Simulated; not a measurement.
# ZnF2 (P4_2/mnm): H_F, q = 0

One charge state (0) of a hydrogen on a lattice site in ZnF2 (P4_2/mnm), run in a cell of 72 host atoms with 1 F taken out and 1 H put in.

Calculated with an electronic-structure code; plane-wave PAW DFT, PBEsol; relaxation and single points of a defect supercell.

Report form: the programs' logs are mostly left out.

**1. The starting structure**

The cell holds 72 atoms: 24 Zn, 47 F and 1 H. Cell: a = 9.434 Å, b = 9.434 Å, c = 9.386 Å, α = 90.0°, β = 90.0°, γ = 90.0°. It derives from ZnF2 (space group P4_2/mnm). Nearest the centre at fractional (0.402, 0.598, 0.500): H28 at 0.00 Å, Zn25 at 2.03 Å, Zn68 at 2.04 Å, Zn62 at 2.04 Å, F48 at 2.62 Å, F15 at 2.88 Å, F29 at 2.88 Å, F35 at 2.88 Å.

Screening for the image-charge correction: ε∞ = (2.57, 2.57, 2.68), ε0 = (8.79, 8.79, 6.75), from a response run on this crystal (DFPT, PBEsol) at that run's own cell.

The cell's shortest repeat is 9.4 Å.

**2. Geometry, PBEsol**

Random displacements of about 0.05 Å break the site symmetry at the start, so that the relaxation can reach a distorted minimum if there is one. Forces are taken at one point at (¼, ¼, ¼).

q0.relax/input.yaml reads:

```yaml
crystal:
  lattice:
    - [4.71719313, 0.0, 0.0]
    - [0.0, 4.71719313, 0.0]
    - [0.0, 0.0, 3.12859684]
  atoms:
    - { symbol: Zn, position: [0.5, 0.5, 0.5] }
    - { symbol: Zn, position: [0.0, 0.0, 0.0] }
    - { symbol: F, position: [0.69616388, 0.69616388, 0.0] }
    - { symbol: F, position: [0.80383612, 0.19616388, 0.5] }
    - { symbol: F, position: [0.30383612, 0.30383612, 0.0] }
    - { symbol: F, position: [0.19616388, 0.80383612, 0.5] }
  supercell: [2, 2, 3]
  defects: [{ substitution: { at: 27, symbol: H } }]
basis:
  ecutwfc: 420
  xc_grid: 2
hamiltonian:
  xc: pbesol
kpoints:
  mp_grid: { grid: [1, 1, 1], shift: [0.25, 0.25, 0.25] }
scf:
  occupations: { method: fixed }
  max_iter: 100
output:
  forces: true
  charged_corrections: { epsilon: [2.57, 2.57, 2.68], static_epsilon: [8.79, 8.79, 6.75] }
relax:
  f_tol: 0.02
  max_steps: 80
  random_displacement: { amplitude: 0.05, seed: 1963 }
checkpoint:
  write: "../q0.relax.run"
  compress: false
  write_wavefunctions: true
  write_every: 100000
```

Command:

```
$ dft run input.yaml --threads 4 --pin off --max-ram 7536MiB --backend cpu --events-out ev --progress --plain --runs-dir out
```

Elapsed: 1.7 min, on 4 threads of Arm Neoverse V2, shared host; peak memory 2.1 GiB; 6.5 min of CPU time.

The steps of the relaxation:

```
step  energy less that of the first step (eV)  largest force component (eV/Å)
   1                                   0.0000                          0.8314
   2                                  -0.4923                          0.5816
   3                                  -0.8070                          0.1648
   4                                  -0.8397                          0.0804
   5                                  -0.8525                          0.0084
   6                                  -0.8525                          0.0084
```

The atoms that moved most (Å, from the sites as typed, ahead of the random displacement, the mean shift of all atoms taken out):

```
atom      dx      dy      dz  length
Zn25   0.116  -0.116   0.001   0.164
Zn68  -0.079   0.080  -0.085   0.141
Zn62  -0.077   0.078   0.081   0.136
 F30   0.050  -0.049   0.001   0.070
 F54  -0.028   0.027  -0.055   0.068
 F42  -0.026   0.027   0.053   0.065
 F35   0.035  -0.033  -0.009   0.049
 F27   0.032  -0.036   0.008   0.048
```

The largest force component ends at 0.0084 eV/Å, within the tolerance of 0.02 eV/Å. The energy fell by 0.85 eV, counted from the randomly displaced start.

Neighbours of H28 at the end:

```
atom  distance (Å)
Zn68         1.884
Zn62         1.889
Zn25         1.893
 F48         2.587
 F65         2.836
 F71         2.837
 F15         2.838
  F9         2.839
 F27         2.856
 F33         2.858
 F35         2.858
 F29         2.859
```

**3. Single point on the relaxed structure**

The relaxed structure is kept and the sampling changed to a 2×2×2 shifted mesh. This run also reports how far each state near the gap is spread.

The sampling is now a 2×2×2 shifted mesh.

q0.point/input.yaml reads:

```yaml
crystal:
  checkpoint: "../q0.relax.run"
  host: checkpoint
basis:
  ecutwfc: 420
  xc_grid: 2
hamiltonian:
  xc: pbesol
kpoints:
  mp_grid: { grid: [2, 2, 2], shift: [0.5, 0.5, 0.5] }
scf:
  occupations: { method: fermi_dirac, width: 0.01 }
  max_iter: 100
output:
  forces: true
  eigenvalues: true
  charged_corrections:
    epsilon: [2.57, 2.57, 2.68]
    static_epsilon: [8.79, 8.79, 6.75]
    defect_position: [0.401918, 0.598082, 0.5]
  eigenstates: { localisation: true }
  populations: true
  band_densities: [{ bands: [v1, v1] }, { bands: [c1, c1] }]
  write_density: true
  write_potential: true
  volumetric_format: npy
checkpoint:
  read: "../q0.relax.run"
  write: "../q0.point.run"
  compress: false
  write_wavefunctions: false
  write_every: 100000
```

It took 1.8 min on 4 threads; peak memory 5.2 GiB.

Under PBEsol at a 2×2×2 shifted mesh the largest force component on this structure is 0.01 eV/Å.

States next to the filling edge at the first k-point, on the run's own zero (eigenstates.tsv). The participation number counts the atoms that a state is spread over, of 72; bands count from 0.

```
spin  band  energy (eV)  occupation  participation  largest share on  share
both   303        3.270        2.00           46.6              Zn49   0.05
both   304        3.313        2.00           41.5              Zn67   0.04
both   305        3.371        2.00           42.0              Zn31   0.04
both   306        3.396        2.00           48.7              Zn19   0.05
both   307        3.404        2.00           35.9               Zn7   0.05
both   308        3.966        2.00            8.0               H28   0.30
both   309        7.721        0.00           67.6               Zn1   0.02
both   310        8.632        0.00           41.7              Zn25   0.09
both   311        8.820        0.00           52.6              Zn62   0.04
both   312        9.218        0.00           50.9               Zn2   0.04
both   313        9.635        0.00           41.6              Zn25   0.06
```

Under PBEsol at the first k-point of a 2×2×2 shifted mesh, the highest filled state is spread over 8 of 72 atoms, and the lowest empty one, 3.76 eV above it, is spread over 68 of 72 atoms.

Löwdin populations of the atoms near the centre, and their excess over far atoms of the same element, which can also hold differences between inequivalent host sites (the log counts sites from 0):

```
atom  distance from the centre (Å)  electrons  excess
 H28                          0.03      1.548       -
Zn25                          1.87     10.510   0.047
Zn68                          1.90     10.507   0.044
Zn62                          1.90     10.506   0.043
 F48                          2.61      7.707   0.003
 F27                          2.84      7.704   0.000
 F29                          2.84      7.704   0.000
 F35                          2.84      7.704   0.000
```

Smooth density of the highest filled band in the ab plane at fractional z = 0.500, through the centre, with atoms of Zn and F and H within 0.45 Å of it.

Ten steps, logarithmic in the rise over the least value, from '0' (0.00 Å⁻³) to '9' (0.59 Å⁻³), each cell a mean:
```
01100000000000000000000000
02420000000000000000000000
01342000000000010000000000
00131000000000000000000000
00001442210000000000000000
00001588421110000001100000
00000389523321000000000000
00000234445542100000000000
00000112478863200000000000
00000013589964200000001110
00000012468763100000000000
00000001345542000000000000
00000000123210342000000000
00010000001102684200000000
00010000000001467510000000
00000000000000035310000000
00000000000000011123100000
00000011000000000036510000
00000010000000000024420000
00000000000000000000110000
00000000001000000000001200
00000000001100000000001220
00000000001100000000000120
00000000000000000000000000
```
Columns run along a (9.4 Å), rows up along b (9.4 Å). Atoms in or near the plane, at fractional coordinates: Zn at (0.25, 0.25), F at (0.40, 0.10), F at (0.10, 0.40), Zn at (0.26, 0.74), H at (0.40, 0.60), F at (0.10, 0.90), Zn at (0.75, 0.25), F at (0.90, 0.10), F at (0.60, 0.40), Zn at (0.75, 0.75), F at (0.90, 0.60), F at (0.60, 0.90).

Smooth density of the lowest empty band in the ab plane at fractional z = 0.500, through the centre, with atoms of Zn and F and H within 0.45 Å of it.

Ten even steps from '0' (-0.45 × 1e-2 Å⁻³) to '9' (2.99 × 1e-2 Å⁻³), each cell a mean:
```
11111111111111121111111112
12851111111111386111111121
13741111111111254112222211
11211222211111111122222211
11112322221111111222222211
11122211221111112210022211
11122212221111112221122111
11112222222211111222221111
11111222235421111122211331
11111111249731111111112761
11111111134421111111111331
11111111112211111111111111
11111111111111111111111111
13731111111111134111111111
13841111111111266211222111
11211222211111122122222211
11112222221111111222232211
11122100222111112220022211
11122201221111112220132211
11122322211111112233321111
11122222113311112222211331
11211221138711111122113882
12211111113211111111112431
21111111111111111111111111
```
Columns run along a (9.4 Å), rows up along b (9.4 Å). Atoms in or near the plane, at fractional coordinates: Zn at (0.25, 0.25), F at (0.40, 0.10), F at (0.10, 0.40), Zn at (0.26, 0.74), H at (0.40, 0.60), F at (0.10, 0.90), Zn at (0.75, 0.25), F at (0.90, 0.10), F at (0.60, 0.40), Zn at (0.75, 0.75), F at (0.90, 0.60), F at (0.60, 0.90).

Electrostatic potential energy in the ab plane at fractional z = 0.500, through the centre, with atoms of Zn and F and H within 0.45 Å of it. With pseudopotentials it is smooth inside the atoms' cores, unlike the true potential.

Values in eV, 13 rows by 16 columns, each cell a mean:
```
  5 -16  -7  11  11  11  10   9   3 -21  -8  11  11  11  10   9
  4 -30 -22   7   6   8  10  10   2 -30 -18   5   3   8  10  10
 11   7   4 -14 -24  -7   8  11  11   8   1 -22 -27  -7   8  11
 11  10   3 -25 -35 -17   7  10  11   9   1 -26 -31 -10   8  11
 11  10   8  -1  -7   1  -5   6  10  10   8   1  -1  -3 -23  -4
  9  10  10  10   9   7 -14   3   8   9  10  10  10  -2 -30 -11
  7   1   7  11  11  10   9   7   7   1   7  11  11  11   8   8
 -2 -35 -20   9   9  10  10   9  -2 -35 -21   9   9  10  10   9
  8 -10  -4  -6  -9   3   9  11   8  -9  -4  -6 -10   3   9  11
 11   9  -2 -30 -34 -11   8  11  11  10  -1 -30 -34 -12   8  11
 11  10   4 -15 -19  -2  -2   8  11  10   4 -14 -18  -2  -1   8
 10  10   9   8   7  -7 -36 -15  10  10  10   8   7  -6 -36 -16
  8   9  11  11  11   7  -8   2   8   9  11  11  11   7  -9   1
```
Columns run along a (9.4 Å; values clipped at the 3rd and 97th percentile), rows up along b (9.4 Å). Atoms in or near the plane, at fractional coordinates: Zn at (0.25, 0.25), F at (0.40, 0.10), F at (0.10, 0.40), Zn at (0.26, 0.74), H at (0.40, 0.60), F at (0.10, 0.90), Zn at (0.75, 0.25), F at (0.90, 0.10), F at (0.60, 0.40), Zn at (0.75, 0.75), F at (0.90, 0.60), F at (0.60, 0.90).

**4. A variation**

The first relaxation is repeated from undisplaced atoms, with a change in its input.

q0.try0/input.yaml reads:

```yaml
crystal:
  lattice:
    - [4.71719313, 0.0, 0.0]
    - [0.0, 4.71719313, 0.0]
    - [0.0, 0.0, 3.12859684]
  atoms:
    - { symbol: Zn, position: [0.5, 0.5, 0.5] }
    - { symbol: Zn, position: [0.0, 0.0, 0.0] }
    - { symbol: F, position: [0.69616388, 0.69616388, 0.0] }
    - { symbol: F, position: [0.80383612, 0.19616388, 0.5] }
    - { symbol: F, position: [0.30383612, 0.30383612, 0.0] }
    - { symbol: F, position: [0.19616388, 0.80383612, 0.5] }
  supercell: [2, 2, 3]
  defects: [{ substitution: { at: 27, symbol: H } }]
basis:
  ecutwfc: 420
  xc_grid: 2
hamiltonian:
  xc: pbesol
kpoints:
  mp_grid: { grid: [1, 1, 1], shift: [0.25, 0.25, 0.25] }
scf:
  occupations: { method: fermi_dirac, width: 0.01 }
  max_iter: 100
output:
  forces: true
  charged_corrections:
    epsilon: [2.57, 2.57, 2.68]
    static_epsilon: [8.79, 8.79, 6.75]
    defect_position: [0.401918, 0.598082, 0.5]
relax:
  f_tol: 0.02
  max_steps: 40
  escape_saddle: false
```

The job ended after 91 s (4 threads; peak memory 1.9 GiB).

The change under test: symmetric start. Keys that steer the run, such as step limits, occupations and the start, can differ too, as the input shows.

Step by step:

```
step  energy less that of the first step (eV)  largest force component (eV/Å)
   1                                   0.0000                          0.5910
   2                                  -0.1034                          0.3578
   3                                  -0.1629                          0.0671
   4                                  -0.1681                          0.0386
   5                                  -0.1695                          0.0156
```

Forces are held to the 2 operations that the run works with; a distortion that breaks them can't arise in this run.

The atoms that moved most (Å):

```
atom      dx      dy      dz  length
Zn25   0.114  -0.114   0.000   0.161
Zn68  -0.079   0.080  -0.083   0.140
Zn62  -0.080   0.079   0.083   0.140
 F30   0.050  -0.050   0.000   0.070
 F42  -0.027   0.027   0.055   0.068
 F54  -0.027   0.027  -0.055   0.068
 F27   0.034  -0.037   0.008   0.050
 F35   0.037  -0.034  -0.008   0.050
```

With the change (symmetric start) the relaxation ends 0.000 eV above the first, level with it.

From the caveats of place-levels on the PBEsol run of this state at a 2×2×2 shifted mesh, each cut to its opening words:

- charge 0: its displacements don't fall off away from the defect: farther atoms stand 0.027 Å off the host's places

The relaxation ends 2.4 meV an atom lower, with a largest force component of 0.016 eV/Å.

**5. Outcome**

| Quantity | Value |
| --- | --- |
| charge | 0 |
| total moment | none, the run has no spin polarisation |
| energy gained in the first finished relaxation of this state as set up | 0.85 eV, from the randomly displaced start |
| largest displacement from the ideal sites | 0.16 Å |
| neighbours of H28 | Zn 1.88, Zn 1.89, Zn 1.89, F 2.59, F 2.84, F 2.84, F 2.84, F 2.84, F 2.86, F 2.86, F 2.86, F 2.86 Å |
| move of H28 off its site | 0.03 Å |
| highest filled state at the first k-point | spread over 8 of 72 atoms |
| lowest empty state at the first k-point | 3.76 eV above it, spread over 68 of 72 atoms |

At charge 0 the cell relaxes by 0.85 eV from its start (a figure that depends in part on that start) in its first finished relaxation; after the last one (PBEsol) atoms stand up to 0.16 Å from the ideal sites; at the first k-point the highest filled state is spread over 8 of 72 atoms and the lowest empty one lies 3.76 eV above it. place-levels (PBEsol) holds charge 0 at 0 μB, and puts (+1/0) at 0.38 eV and (0/−1) at 3.48 eV (with band filling) above the valence top, with a gap of 3.45 eV. The energy fell by 0.853 eV from the randomly displaced start; against the sites as typed, Zn25 ends farthest off, by 0.16 Å, once the mean shift is taken out. With the change (symmetric start) the relaxation ends 0.000 eV above the first, level with it. Limits: PBEsol makes the gap too small and tends to spread out bound carriers.

[Logs are printed without paths, hosts, clocks, repeated set-up lines and the standing remarks that a program may print on its own settings, such as how far it seeks lower states.]

[Hosts, paths, dates, database ids (printed as entryN), source tags and the programs' standing remarks are cut or masked in the printed files.]

[A defect's name tells the site on which it was built; relaxed atoms can leave that site.]

[For some hosts the program warned that the k-mesh of the response run may be too coarse for force constants and the static dielectric constant; such warnings are not shown here.]
